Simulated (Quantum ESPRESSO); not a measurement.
# The (100) face of CsCl-type BaZn (slab Ba2Zn3): surface electronic structure, part 4 of 10

How far below the vacuum do the levels of the (100) face of CsCl-type BaZn (slab Ba2Zn3) lie, and where along the normal do they sit? Spin–orbit coupling is left out of the bands unless a step names it.

Quantum ESPRESSO 7.5; DFT, LDA, plane waves, ultrasoft GBRV pseudopotentials, scalar-relativistic.

So far. Step 2 (The crystal that the slab is cut from: self-consistent …): The run ends at a pressure of -2.49 GPa. Step 4 (Projected DOS and spectra): At the Fermi level the DOS is 1.75 states/eV a cell, and on the broadened curves Ba 5d holds 45 % of the total there.

### 5. Relaxation

System of this step: Ba2Zn3. The cell holds 5 atoms: 3 Zn and 2 Ba. Cell: a = 4.079 Å, b = 4.079 Å, c = 21.157 Å, α = 90.0°, β = 90.0°, γ = 90.0°. It derives from BaZn. How the cell was made: not stoichiometric; both faces alike. Regions: L1, 1 atom (1 Zn); L2, 1 atom (1 Ba); L3, 1 atom (1 Zn); rest, 2 atoms (1 Ba and 1 Zn). Vacuum lies along c.

Levels and vacuum steps follow bond lengths, so the atoms are relaxed first. 1 atoms are held to stand for the bulk.

relax.in reads:

```
&control
  calculation = 'relax'
  prefix = 'pes'
  outdir = './tmp'
  pseudo_dir = './pp'
  tprnfor = .true.
  nstep = 45
  forc_conv_thr = 0.00117
/
&system
  ibrav = 0
  nat = 5
  ntyp = 2
  ecutwfc = 40.0
  ecutrho = 200.0
  occupations = 'smearing'
  nbnd = 48
  smearing = 'fd'
  degauss = 0.00367
/
&electrons
  conv_thr = 3e-08
  mixing_beta = 0.3
  electron_maxstep = 120
  mixing_mode = 'local-TF'
/
&ions
/
ATOMIC_SPECIES
Zn 65.3800 zn_lda_v1.uspp.F.UPF
Ba 137.3270 ba_lda_v1.uspp.F.UPF
CELL_PARAMETERS angstrom
 4.078513340 0.000000000 0.000000000
 0.000000000 4.078513340 0.000000000
 0.000000000 0.000000000 21.157026680
ATOMIC_POSITIONS crystal
Zn 0.500000000 0.500000000 0.692773465
Ba 1.000000000 1.000000000 0.596386732
Zn 0.500000000 0.500000000 0.500000000 0 0 0
Ba 1.000000000 1.000000000 0.403613268
Zn 0.500000000 0.500000000 0.307226535
K_POINTS automatic
8 8 1 0 0 0
```

On the command line:

```sh
OMP_NUM_THREADS=1 mpirun -n 4 pw.x -nk 4 -in relax.in > relax.out
```

The program printed:

```text
[banner, memory and clock lines left out]
Program PWSCF v.7.5 starts

          URL

     Message from routine setup:
     using ibrav=0 with symmetry is DISCOURAGED, use correct ibrav instead

     G-vector sticks info

     bravais-lattice index     =            0
     lattice parameter (alat)  =       7.7073  a.u.
     unit-cell volume          =    2374.9529 (a.u.)^3
     number of atoms/cell      =            5
     number of atomic types    =            2
     number of electrons       =        80.00
     number of Kohn-Sham states=           48
     kinetic-energy cutoff     =      40.0000  Ry
     charge density cutoff     =     200.0000  Ry
     scf convergence threshold =      3.0E-08
     mixing beta               =       0.3000
     number of iterations used =            8  local-TF  mixing
     energy convergence thresh.=      1.0E-04
     force convergence thresh. =      1.2E-03
     Exchange-correlation= SLA  PZ   NOGX NOGC
                           (   1   1   0   0   0   0   0)
     nstep                     =           45

     celldm(1)=   7.707273  celldm(2)=   0.000000  celldm(3)=   0.000000
     celldm(4)=   0.000000  celldm(5)=   0.000000  celldm(6)=   0.000000

     crystal axes: (cart. coord. in units of alat)
               a(1) = (   1.000000   0.000000   0.000000 )
               a(2) = (   0.000000   1.000000   0.000000 )
               a(3) = (   0.000000   0.000000   5.187436 )

     reciprocal axes: (cart. coord. in units 2 pi/alat)
               b(1) = (  1.000000  0.000000  0.000000 )
               b(2) = (  0.000000  1.000000  0.000000 )
               b(3) = (  0.000000  0.000000  0.192773 )

     PseudoPot. # 1 for Zn read from file:
     ./pp/zn_lda_v1.uspp.F.UPF
     Pseudo is Ultrasoft, Zval = 20.0
     Generated by new atomic code, or converted to UPF format
     Using radial grid of  943 points,  6 beta functions with:
                l(1) =   0
                l(2) =   0
                l(3) =   1
                l(4) =   1
                l(5) =   2
                l(6) =   2
     Q(r) pseudized with  8 coefficients,  rinner =    1.100   1.100   1.100
                                                       1.100   1.100

     PseudoPot. # 2 for Ba read from file:
     ./pp/ba_lda_v1.uspp.F.UPF
     Pseudo is Ultrasoft + core correction, Zval = 10.0
     Generated by new atomic code, or converted to UPF format
     Using radial grid of  907 points,  7 beta functions with:
                l(1) =   0
                l(2) =   0
                l(3) =   1
                l(4) =   1
                l(5) =   2
                l(6) =   2
                l(7) =   3
     Q(r) pseudized with  6 coefficients,  rinner =    1.700   1.700   1.700
                                                       1.700   1.700   1.700
                                                       1.700

     atomic species   valence    mass     pseudopotential
     Zn               20.00    65.38000     Zn( 1.00)
     Ba               10.00   137.32700     Ba( 1.00)

     16 Sym. Ops., with inversion, found

   Cartesian axes

     site n.     atom                  positions (alat units)
         1        Zn     tau(   1) = (   0.5000000   0.5000000   3.5937180  )
         2        Ba     tau(   2) = (   1.0000000   1.0000000   3.0937180  )
         3        Zn     tau(   3) = (   0.5000000   0.5000000   2.5937180  )
         4        Ba     tau(   4) = (   1.0000000   1.0000000   2.0937180  )
         5        Zn     tau(   5) = (   0.5000000   0.5000000   1.5937180  )

     number of k points=    15  Fermi-Dirac smearing, width (Ry)=  0.0037
                       cart. coord. in units 2pi/alat
        k(    1) = (   0.0000000   0.0000000   0.0000000), wk =   0.0312500
        k(    2) = (   0.0000000   0.1250000   0.0000000), wk =   0.1250000
        k(    3) = (   0.0000000   0.2500000   0.0000000), wk =   0.1250000
        k(    4) = (   0.0000000   0.3750000   0.0000000), wk =   0.1250000
        k(    5) = (   0.0000000  -0.5000000   0.0000000), wk =   0.0625000
        k(    6) = (   0.1250000   0.1250000   0.0000000), wk =   0.1250000
        k(    7) = (   0.1250000   0.2500000   0.0000000), wk =   0.2500000
        k(    8) = (   0.1250000   0.3750000   0.0000000), wk =   0.2500000
        k(    9) = (   0.1250000  -0.5000000   0.0000000), wk =   0.1250000
        k(   10) = (   0.2500000   0.2500000   0.0000000), wk =   0.1250000
        k(   11) = (   0.2500000   0.3750000   0.0000000), wk =   0.2500000
        k(   12) = (   0.2500000  -0.5000000   0.0000000), wk =   0.1250000
        k(   13) = (   0.3750000   0.3750000   0.0000000), wk =   0.1250000
        k(   14) = (   0.3750000  -0.5000000   0.0000000), wk =   0.1250000
        k(   15) = (  -0.5000000  -0.5000000   0.0000000), wk =   0.0312500

     Dense  grid:   113575 G-vectors     FFT dimensions: (  36,  36, 180)

     Smooth grid:    81133 G-vectors     FFT dimensions: (  32,  32, 162)

     Initial potential from superposition of free atoms

     starting charge      79.9743, renormalised to      80.0000

     negative rho (up, down):  1.976E-01 0.000E+00
     Starting wfcs are   65 randomized atomic wfcs

     per-process dynamical memory:   107.2 Mb

     Self-consistent Calculation

     iteration #  1     ecut=    40.00 Ry     beta= 0.30
     Davidson diagonalization with overlap
     ethr =  1.00E-02,  avg # of iterations =  2.0

     Threshold (ethr) on eigenvalues was too large:
     Diagonalizing with lowered threshold

     Davidson diagonalization with overlap
     ethr =  8.92E-04,  avg # of iterations =  1.3

     negative rho (up, down):  1.923E-01 0.000E+00

     total energy              =   -1524.33555407 Ry
     estimated scf accuracy    <       0.73377733 Ry

     iteration #  2     ecut=    40.00 Ry     beta= 0.30
     Davidson diagonalization with overlap
     ethr =  9.17E-04,  avg # of iterations =  1.0

     negative rho (up, down):  1.754E-01 0.000E+00

     total energy              =   -1524.22262553 Ry
     estimated scf accuracy    <       0.49579219 Ry

     iteration #  3     ecut=    40.00 Ry     beta= 0.30
     Davidson diagonalization with overlap
     ethr =  6.20E-04,  avg # of iterations =  2.5

     negative rho (up, down):  1.815E-01 0.000E+00

     total energy              =   -1524.27779536 Ry
     estimated scf accuracy    <       0.04299921 Ry

     iteration #  4     ecut=    40.00 Ry     beta= 0.30
     Davidson diagonalization with overlap
     ethr =  5.37E-05,  avg # of iterations =  2.9

     negative rho (up, down):  1.813E-01 0.000E+00

[...]
energy             new  =   -1524.2910088524 Ry

     CASE: energy            _new < energy            _old

     new trust radius        =       0.0561162355 bohr
     new conv_thr            =       0.0000000008 Ry

ATOMIC_POSITIONS (crystal)
Zn               0.5000000000        0.5000000000        0.6763033747
Ba               1.0000000000        1.0000000000        0.5992089107
Zn               0.5000000000        0.5000000000        0.5000000000    0   0   0
Ba               1.0000000000        1.0000000000        0.4007910893
Zn               0.5000000000        0.5000000000        0.3236966253

     XML data file
     NEW-OLD atomic charge density approx. for the potential

[...]
per-process dynamical memory:   127.8 Mb

     Self-consistent Calculation

[...]
Threshold (ethr) on eigenvalues was too large:
     Diagonalizing with lowered threshold

[...]
End of self-consistent calculation

[...]
k = 0.0000-0.5000 0.0000 ( 10152 PWs)   bands (ev):

[...]
k = 0.1250 0.2500 0.0000 ( 10129 PWs)   bands (ev):

[...]
k = 0.1250 0.3750 0.0000 ( 10174 PWs)   bands (ev):

[...]
k = 0.1250-0.5000 0.0000 ( 10184 PWs)   bands (ev):

[...]
k = 0.2500 0.2500 0.0000 ( 10123 PWs)   bands (ev):

[...]
k = 0.2500 0.3750 0.0000 ( 10144 PWs)   bands (ev):

  -123.9818-123.9818-123.7264 -78.6076 -78.6076 -78.6076 -78.6076 -78.5981
[...]
k = 0.2500-0.5000 0.0000 ( 10146 PWs)   bands (ev):

  -123.9818-123.9818-123.7264 -78.6076 -78.6076 -78.6076 -78.6076 -78.5981
[...]
k = 0.3750 0.3750 0.0000 ( 10143 PWs)   bands (ev):

  -123.9818-123.9818-123.7264 -78.6076 -78.6076 -78.6076 -78.6076 -78.5981
[...]
k = 0.3750-0.5000 0.0000 ( 10124 PWs)   bands (ev):

  -123.9818-123.9818-123.7264 -78.6076 -78.6076 -78.6076 -78.6076 -78.5981
[...]
k =-0.5000-0.5000 0.0000 ( 10140 PWs)   bands (ev):

  -123.9818-123.9818-123.7264 -78.6076 -78.6076 -78.6076 -78.6076 -78.5981
[...]
the Fermi energy is     1.4811 ev

!    total energy              =   -1524.29142966 Ry
[...]
smearing contrib. (-TS)   =      -0.00303902 Ry
     internal energy E=F+TS    =   -1524.28839064 Ry

     The total energy is F=E-TS. E is the sum of the following terms:
     one-electron contribution =   -4002.79576028 Ry
     hartree contribution      =    1998.86073189 Ry
     xc contribution           =    -179.56231541 Ry
     ewald contribution        =     659.20895315 Ry

     convergence has been achieved in   9 iterations

[...]
Forces acting on atoms (cartesian axes, Ry/au):

     atom    1 type  1   force =     0.00000000    0.00000000   -0.00099641
     atom    2 type  2   force =     0.00000000    0.00000000   -0.01144240
     atom    3 type  1   force =     0.00000000    0.00000000    0.00000000
     atom    4 type  2   force =     0.00000000    0.00000000    0.01144240
     atom    5 type  1   force =     0.00000000    0.00000000    0.00099641

     Total force =     0.016243     Total SCF correction =     0.000070
     Energy error            =      4.2E-04 Ry
     Gradient error          =      1.1E-02 Ry/Bohr

     number of scf cycles    =  11
     number of bfgs steps    =  10

     energy             old  =   -1524.2910088524 Ry
     energy             new  =   -1524.2914296627 Ry

     CASE: energy            _new < energy            _old

     new trust radius        =       0.0841743533 bohr
     new conv_thr            =       0.0000000013 Ry

ATOMIC_POSITIONS (crystal)
Zn               0.5000000000        0.5000000000        0.6741980151
Ba               1.0000000000        1.0000000000        0.5984147350
Zn               0.5000000000        0.5000000000        0.5000000000    0   0   0
Ba               1.0000000000        1.0000000000        0.4015852650
Zn               0.5000000000        0.5000000000        0.3258019849

     XML data file
     NEW-OLD atomic charge density approx. for the potential

[...]
per-process dynamical memory:   127.8 Mb

     Self-consistent Calculation

[...]
total energy              =   -1524.29224495 Ry
     estimated scf accuracy    <       0.00000784 Ry

     iteration #  4     ecut=    40.00 Ry     beta= 0.30
     Davidson diagonalization with overlap
     ethr =  9.80E-09,  avg # of iterations =  2.5

     negative rho (up, down):  1.799E-01 0.000E+00

     total energy              =   -1524.29224485 Ry
     estimated scf accuracy    <       0.00000338 Ry

     iteration #  5     ecut=    40.00 Ry     beta= 0.30
     Davidson diagonalization with overlap
     ethr =  4.22E-09,  avg # of iterations =  2.2

     negative rho (up, down):  1.799E-01 0.000E+00

     total energy              =   -1524.29224497 Ry
     estimated scf accuracy    <       0.00000064 Ry

     iteration #  6     ecut=    40.00 Ry     beta= 0.30
     Davidson diagonalization with overlap
     ethr =  8.01E-10,  avg # of iterations =  3.1

     negative rho (up, down):  1.799E-01 0.000E+00

     total energy              =   -1524.29224517 Ry
     estimated scf accuracy    <       0.00000017 Ry

     iteration #  7     ecut=    40.00 Ry     beta= 0.30
     Davidson diagonalization with overlap
     ethr =  2.13E-10,  avg # of iterations =  2.0

     negative rho (up, down):  1.799E-01 0.000E+00

     total energy              =   -1524.29224520 Ry
     estimated scf accuracy    <       0.00000002 Ry

     iteration #  8     ecut=    40.00 Ry     beta= 0.30
     Davidson diagonalization with overlap
     ethr =  3.09E-11,  avg # of iterations =  2.1

     negative rho (up, down):  1.799E-01 0.000E+00

     total energy              =   -1524.29224521 Ry
     estimated scf accuracy    <          3.5E-09 Ry

     iteration #  9     ecut=    40.00 Ry     beta= 0.30
     Davidson diagonalization with overlap
     ethr =  4.35E-12,  avg # of iterations =  3.4

     negative rho (up, down):  1.799E-01 0.000E+00

     total energy              =   -1524.29224522 Ry
     estimated scf accuracy    <          2.8E-09 Ry

     iteration # 10     ecut=    40.00 Ry     beta= 0.30
     Davidson diagonalization with overlap
     ethr =  3.49E-12,  avg # of iterations =  2.9

     negative rho (up, down):  1.799E-01 0.000E+00

     total energy              =   -1524.29224522 Ry
     estimated scf accuracy    <          1.6E-09 Ry

     iteration # 11     ecut=    40.00 Ry     beta= 0.30
     Davidson diagonalization with overlap
     ethr =  2.04E-12,  avg # of iterations =  2.0

     negative rho (up, down):  1.799E-01 0.000E+00

     End of self-consistent calculation

          k = 0.0000 0.0000 0.0000 ( 10089 PWs)   bands (ev):

  -123.9995-123.9995-123.7445 -78.6258 -78.6258 -78.6258 -78.6258 -78.6141
[...]
-5.7939  -5.7818  -5.7617  -5.7617  -5.7616  -5.7616  -5.5739  -5.5147
    -5.5136  -5.5005  -5.5005  -3.8524  -3.0933  -1.8417   0.5513   1.3937
     1.9938   2.2268   3.4446   3.4446   4.3130   4.3212   4.3212   4.3643

          k = 0.0000 0.1250 0.0000 ( 10157 PWs)   bands (ev):

  -123.9995-123.9995-123.7445 -78.6258 -78.6258 -78.6258 -78.6258 -78.6141
   -78.6141 -78.3693 -78.3693 -78.3479 -26.8389 -26.8217 -12.2245 -11.9559
   -11.8910 -11.8598 -11.7749 -11.7515  -5.8447  -5.8442  -5.7993  -5.7990
    -5.7925  -5.7813  -5.7679  -5.7672  -5.7629  -5.7627  -5.5664  -5.5173
    -5.5098  -5.5059  -5.5018  -3.6472  -2.9271  -1.8639   0.6998   1.5405
     2.0180   2.3031   3.0583   3.5766   3.5776   4.2794   4.2973   4.7772

          k = 0.0000 0.2500 0.0000 ( 10158 PWs)   bands (ev):

  -123.9995-123.9995-123.7445 -78.6258 -78.6258 -78.6258 -78.6258 -78.6141
   -78.6141 -78.3693 -78.3693 -78.3479 -26
```

Run time: 9.5 min. Hardware: 4 MPI ranks of Intel Xeon 6975P-C (Granite Rapids), shared host; 38 min of CPU time.

Relaxation path:

```tsv
step	energy less that of the first step (eV)	largest force (eV/Å)
1	0.0000	0.3896
2	-0.0065	0.3617
3	-0.0136	0.3544
4	-0.0236	0.3429
5	-0.0377	0.3261
6	-0.0571	0.2991
7	-0.0821	0.2558
8	-0.1096	0.1853
9	-0.1294	0.2544
10	-0.1332	0.2794
11	-0.1389	0.2942
12	-0.1500	0.2972
13	-0.1677	0.2710
14	-0.1897	0.1736
15	-0.1970	0.0572
16	-0.1986	0.0249
17	-0.1993	0.0017
```

The atoms that moved most (Å):

```tsv
atom	dx	dy	dz	length
Zn1	0.000	0.000	-0.558	0.558
Zn5	0.000	0.000	0.558	0.558
Ba2	0.000	0.000	-0.116	0.116
Ba4	0.000	0.000	0.116	0.116
```

Final coordinates:

```xyz
5
Lattice="4.0785 0.0000 0.0000 0.0000 4.0785 0.0000 0.0000 0.0000 21.1570" Properties=species:S:1:pos:R:3
Zn    2.0393    2.0393   14.0986
Ba    4.0785    4.0785   12.5019
Zn    2.0393    2.0393   10.5785
Ba    4.0785    4.0785    8.6551
Zn    2.0393    2.0393    7.0584
```

Numbers from this step:

```
free energy  : -20739.1018 eV
Fermi energy : 1.400 eV
```

Moves this large partly reflect the lattice, which isn't this functional's own: the parent crystal stands at -2.5 GPa.

[end of part 4 of 10]

[Logs are printed without paths, hosts, clocks, repeated set-up lines and the standing remarks that a program may print on its own settings, such as how far it seeks lower states.]

[Hosts, paths, dates, database ids (printed as entryN), source tags and the programs' standing remarks are cut or masked in the printed files.]

[Maps of the electrostatic potential energy from the unnamed code leave out the sawtooth potential of an applied field or a dipole correction, so their vacuum need not be flat; work functions include it.]
